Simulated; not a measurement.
# Charge state −1 of V_B in BP (F-43m), part 2 of 2

Aim: the structure, spin and electronic states of V_B in BP (F-43m) with charge −1. The model is a cell of 64 host atoms with 1 B taken out.

Plane-wave PAW DFT, r2SCAN; relaxation and single points of a defect supercell at fixed charge in a uniform background.

So far: The starting structure; Relaxing the atoms, r2SCAN.

**3. Single point on the relaxed structure**

Level of this step: plane-wave PAW DFT, r2SCAN; single point of a charged defect supercell on the structure relaxed with r2SCAN; PAW set soft_1.

The relaxed structure is kept and the sampling changed to a 2×2×2 shifted mesh. This run also reports how far each state near the gap is spread, and the spin density at the nuclei.

The sampling is now a 2×2×2 shifted mesh.

qm1_M2.point/input.yaml

```yaml
crystal:
  checkpoint: "../qm1_M2.relax.run"
  host: checkpoint
total_charge: -1
basis:
  ecutwfc: 500
  xc_grid: 2
hamiltonian:
  xc: r2scan
  pseudopotentials: { kind: paw, paw: { folder: soft_1 } }
kpoints:
  mp_grid: { grid: [2, 2, 2], shift: [0.5, 0.5, 0.5] }
magnetization:
  spin_polarized: true
  initial_magnetization: 2
  spin_locking: { lock_magnetization: hard }
scf:
  occupations: { method: fermi_dirac, width: 0.01 }
  max_iter: 100
output:
  forces: true
  eigenvalues: true
  charged_corrections:
    epsilon: 9.31
    static_epsilon: 9.42
    defect_position: [0.5, 0.5, 0.5]
  eigenstates: { localisation: true }
  populations: true
  efg: {}
checkpoint:
  read: "../qm1_M2.relax.run"
  write: "../qm1_M2.point.run"
  compress: false
  write_wavefunctions: false
  write_every: 100000
```

Started as:

```bash
> dft run input.yaml --threads 4 --pin off --max-ram 7536MiB --backend cpu --events-out ev --progress --plain --runs-dir out
```

Numbers of over 12 decimals in the logs are rounded to 6 here.

Log:

```text
[...]
crystal.checkpoint: the structure is that of <dir>, a `relax` run, at its step 4: its result, under r2scan at a charge of -1 e; 63 atoms read, 0 with a starting moment; crystal.structure_sha256 for this input is
[...]
Crystal: 63 atoms, lattice volume = 746.819 Å³
Basis set: ecut = 500 eV, 18949 PW (Γ), exchange–correlation on 144×144×144 points (8 copies of the dense FFT grid, shifted against one another)
Bands: 191, of which v1, the nominal top of the filled ones, is band 127 counted from 1 (126 counted from 0)
Symmetry: 1 space group operations
[...]
k-points: 4 of 8 (time reversal used)
[...]
Stability of the state it starts from, as read at its close in the collinear treatment: not read, because the mixer in use, unlike msr1, does not test its closes by its own steps (another_mixer); its run was given moments
Starting moments: Σ|m| = 2 μB on 63 of 63 sites; this step starts from the density that it was given
[...]
SCF iter  12: F=-29163.639211 eV  HF=-29163.639211 eV  |F-HF|=2.91e-11  |Δ(HF+E_count)|=   9.04e-9  Δρ=6.95e-7 (↑6.49e-7 ↓6.95e-7)  dr2=1.08e-8  dr2_τ=8.97e-11  dr2_m=3.15e-10  M=2.000 μB ∫|m|=2.121 μB  ethr=1.43e-11  ⟨swp⟩=4.0  Hψ=3569  notcnv=0
SCF 1 converged in 12 iterations: F = -29163.639211 eV  dr2 = 1.08e-8
[...]
this state was not tested for a lower state beside it, because the mixer in use, unlike msr1, does not test its closes by its own steps (another_mixer; see scf.mixing.algorithm and scf.lower_state_search)
SCF converged after 12 iterations
Magnetization: 2.0000 μB (128.0000 up, 126.0000 down)
Absolute magnetization: 2.1247 μB (∫|ρ↑−ρ↓|, with the PAW one-centre terms)
[...]
Per-site moments (μB) at R_I (Å): [(0.00259882, 0.811217), (0.000273821, 0.809943), (0.0002687, 0.809738), [... 60 left out ...]
Free energy (F): -29163.639211 eV
[...]
Internal energy: -29163.639211 eV  (E = F + TS)
E sigma→0 (E₀):  -29163.639211 eV
Fermi energy:    9.612021 (↑ 10.177234, ↓ 9.586517) eV
[...]
--- Forces (eV/Å), atoms counted from 1 ---
  atom   1  B      0.03260858     0.03452703    -0.03303051
  atom   2  B      0.02458265     0.02483808    -0.02558149
  [... 13 atoms left out ...]
  atom  16  P      0.16892376     0.22471190    -0.15803923
  [... 6 atoms left out ...]
  atom  23  P      0.17155195     0.16811115    -0.23039045
  [... 4 atoms left out ...]
  atom  28  B     -0.00711390    -0.16393997    -0.06315835
  [... 9 atoms left out ...]
  atom  38  P      0.22779981     0.17713693    -0.17790714
  [... 3 atoms left out ...]
  atom  42  B     -0.17634226     0.07108970     0.01293149
  [... 1 atom left out ...]
  atom  44  B      0.06867294    -0.17477109     0.01259078
  [... 5 atoms left out ...]
  atom  50  B     -0.16913763    -0.01006691    -0.06990560
  atom  51  B      0.06575266    -0.01790839     0.17219678
  [... 7 atoms left out ...]
  atom  59  B     -0.05510932    -0.24567387     0.05149677
  atom  60  P      0.14005080     0.15533725    -0.15052448
  [... 3 atoms left out ...]
  max |Σ_I F_I| component: 3.71e-3 eV/Å
--- PAW observables at the nuclei: V_zz in 10²¹ V/m², potentials from the cell's mean, atoms counted from 1 ---
  [... 30 lines on atoms farther from the defect left out ...]
  atom  16  P  V_zz =    -1.900698   η = 0.1707   by run symmetry: allowed
            electrostatic potential = -1495.618153 V   contact ρ = 16087.566180 e/Å³   contact ρ_s (e/Å³): all electrons +2.149704, valence +2.022260
  [... 12 lines on atoms farther from the defect left out ...]
  atom  23  P  V_zz =    -1.900864   η = 0.1812   by run symmetry: allowed
[...]
atom  28  B  V_zz =    +0.191522   η = 0.9511   by run symmetry: allowed
[...]
atom  38  P  V_zz =    -1.898037   η = 0.1800   by run symmetry: allowed
[...]
atom  42  B  V_zz =    +0.195251   η = 0.9213   by run symmetry: allowed
[...]
atom  44  B  V_zz =    +0.194273   η = 0.9276   by run symmetry: allowed
[...]
atom  50  B  V_zz =    +0.193880   η = 0.9351   by run symmetry: allowed
[...]
atom  51  B  V_zz =    +0.194149   η = 0.9285   by run symmetry: allowed
[...]
atom  59  B  V_zz =    -0.212930   η = 0.1028   by run symmetry: allowed
[...]
atom  60  P  V_zz =    -2.487979   η = 0.0071   by run symmetry: allowed
[...]
--- Charged-cell corrections in eV (Makov–Payne, q = -1.000 e, ε = 9.310 of the electrons, 9.420 with the ions) ---
[...]
E_corr1          = +0.241846  (monopole, q²α_M/2εL)
  F Makov-Payne    = n/a  (the rows are of the electrons' constant alone; dft place-levels tells what screens the charge)
[...]
--- Band table (eV; the first three rows and the last of 8) ---
[...]
[... further k-points left out ...]
--- Löwdin populations: 63 sites ---
  site symbol       q [e]    m [muB]
     0      B      3.6422     0.0037
     1      B      3.6442     0.0001
  [... 13 atoms left out ...]
    15      P      4.5917     0.3573
  [... 6 atoms left out ...]
    22      P      4.5914     0.3573
  [... 4 atoms left out ...]
    27      B      3.6298     0.0107
  [... 9 atoms left out ...]
    37      P      4.5910     0.3578
  [... 3 atoms left out ...]
    41      B      3.6294     0.0108
  [... 1 atom left out ...]
    43      B      3.6296     0.0107
  [... 5 atoms left out ...]
    49      B      3.6297     0.0108
    50      B      3.6297     0.0106
  [... 7 atoms left out ...]
    58      B      3.6371     0.0129
    59      P      4.6069     0.3118
  [... 3 atoms left out ...]
  spilling = 0.008432 (of n_electrons = 254.000000)
```

Wall time 64 s (4 threads of Intel Xeon 6975P-C (Granite Rapids), shared host); peak memory 4.1 GiB; 4 min of CPU time.

Under r2SCAN at a 2×2×2 shifted mesh the largest force component on this structure is 0.26 eV/Å, so it isn't at rest in these settings.

States next to the filling edge at the first k-point, on the run's own zero (eigenstates.tsv). The participation number counts the atoms that a state is spread over, of 63; bands count from 0.

```
spin  band  energy (eV)  occupation  participation  largest share on  share
down   120        7.645        1.00           47.9                B1   0.06
down   121        7.645        1.00           47.9                B1   0.06
down   122        7.864        1.00           54.7               B42   0.02
down   123        8.385        1.00           54.0               B41   0.03
down   124        8.386        1.00           54.0               B49   0.03
down   125        9.198        1.00            6.4               P60   0.37
down   126        9.970        0.00            8.6               P38   0.28
down   127        9.971        0.00            8.6               P16   0.29
down   128       10.997        0.00           59.9               P30   0.02
down   129       10.998        0.00           59.9               B43   0.02
down   130       11.118        0.00           57.7                B1   0.03
  up   122        7.835        1.00           54.9               B42   0.02
  up   123        8.301        1.00           49.9               P23   0.04
  up   124        8.301        1.00           49.9               P16   0.04
  up   125        8.636        1.00            6.3               P60   0.38
  up   126        9.383        1.00           10.6               P38   0.23
  up   127        9.384        1.00           10.6               P16   0.26
  up   128       10.971        0.00           60.3               B26   0.02
  up   129       10.972        0.00           60.3               B43   0.02
  up   130       11.084        0.00           58.2                B1   0.03
  up   131       11.521        0.00           61.4                P7   0.02
  up   132       11.521        0.00           61.4                P6   0.02
```

Under r2SCAN at the first k-point of a 2×2×2 shifted mesh, the highest filled state is spin up, spread over 11 of 63 atoms, and the lowest empty one, 0.59 eV above it, is spin down, spread over 9 of 63 atoms.

Valence electrons by atom (Löwdin), nearest atoms first, with the excess over far atoms of the same element, which can also hold differences between inequivalent host sites (the log counts sites from 0):

```
atom  distance from the centre (Å)  electrons  excess
 P60                          1.93      4.607   0.300
 P38                          1.97      4.591   0.284
 P23                          1.97      4.591   0.285
 P16                          1.98      4.592   0.285
 B51                          3.18      3.630  -0.017
 B50                          3.18      3.630  -0.017
 B44                          3.19      3.630  -0.017
 B28                          3.19      3.630  -0.017
```

The largest moments in the atoms' spheres: P16 0.13, P38 0.13, P23 0.13, P60 0.11, B33 0.02, B9 0.02 μB.

Isotropic hyperfine couplings from the contact spin densities (Fermi contact term with core polarisation, no dipolar part), the largest:

```
atom  isotope  distance from the centre (Å)  contact spin density (e/Å³)  A (MHz)
 P16      31P                          1.98                         2.15    288.5
 P23      31P                          1.97                         2.15    288.1
 P38      31P                          1.97                         2.14    287.2
 P60      31P                          1.93                         2.06    276.2
 P15      31P                          4.95                        0.134     18.0
 P39      31P                          4.94                        0.134     18.0
 P40      31P                          4.93                        0.134     18.0
 P24      31P                          4.94                        0.134     18.0
 P14      31P                          4.95                        0.134     18.0
 P22      31P                          4.94                        0.134     17.9
```

From the caveats of place-levels on the r2SCAN run of this state at a 2×2×2 shifted mesh, each cut to its opening words:

- charge −1 (2 μB): it parts from the run at its places by a charge that spreads by about 2.2 Å along one vector (1.6 Å or more is wide), by the spins about the atoms, where the [...]
- charge −1 (2 μB): the host's ions (past the first shell or, of a walk that freed a part, those that it held) aren't shown at rest: they stand up to 0.031 Å off their sites, 2.87 [...]
- charge −1 (2 μB): flagged: stability check not made

**4. Summary of results**

```
charge                                                                 : −1
total moment                                                           : 2.00 μB, locked in the input
energy gained in the first finished relaxation of this state as set up : 1.69 eV, from the randomly displaced start
largest displacement from the ideal sites                              : 0.03 Å
atoms nearest to the centre                                            : P 1.93, P 1.97, P 1.97, P 1.98, B 3.18, B 3.18, B 3.19, B 3.19, B 3.20, B 3.20, B 3.20, B 3.21, B 3.21, B 3.21 Å
correction by place-levels, image charge and alignment (r2SCAN)        : 0.38 eV
highest filled state at the first k-point                              : spin up, spread over 11 of 63 atoms
lowest empty state at the first k-point                                : 0.59 eV above it, spin down, spread over 9 of 63 atoms
```

At charge −1 the cell relaxes by 1.69 eV from its start (a figure that depends in part on that start) in its first finished relaxation; after the last one (r2SCAN) atoms stand up to 0.03 Å from the ideal sites; at the first k-point the highest filled state is spread over 11 of 63 atoms and the lowest empty one lies 0.59 eV above it. place-levels (r2SCAN) holds charge −1 at 2 μB (lowest) and 0 μB (0.17 eV over the lowest), and puts (0/−1) at 0.51 eV and (−1/−2) at 1.34 eV above the valence top, with a gap of 1.37 eV. The energy fell by 1.695 eV from the randomly displaced start; against the sites as typed, B58 ends farthest off, by 0.03 Å, once the mean shift is taken out. Against a neutral run at the same places, place-levels reads the difference in charge as wide (2.21 Å where it is widest against the cell, wide from 1.57 Å); the carrier so read can be that of either run. What this leaves open: r2SCAN makes the gap too small and tends to spread out bound carriers; force components of up to 0.26 eV/Å remain in a run at the final settings.

[Logs are printed without paths, hosts, clocks, repeated set-up lines and the standing remarks that a program may print on its own settings, such as how far it seeks lower states.]

[Hosts, paths, dates, database ids (printed as entryN), source tags and the programs' standing remarks are cut or masked in the printed files.]

[A defect's name tells the site on which it was built; relaxed atoms can leave that site.]

[For some hosts the program warned that the k-mesh of the response run may be too coarse for force constants and the static dielectric constant; such warnings are not shown here.]
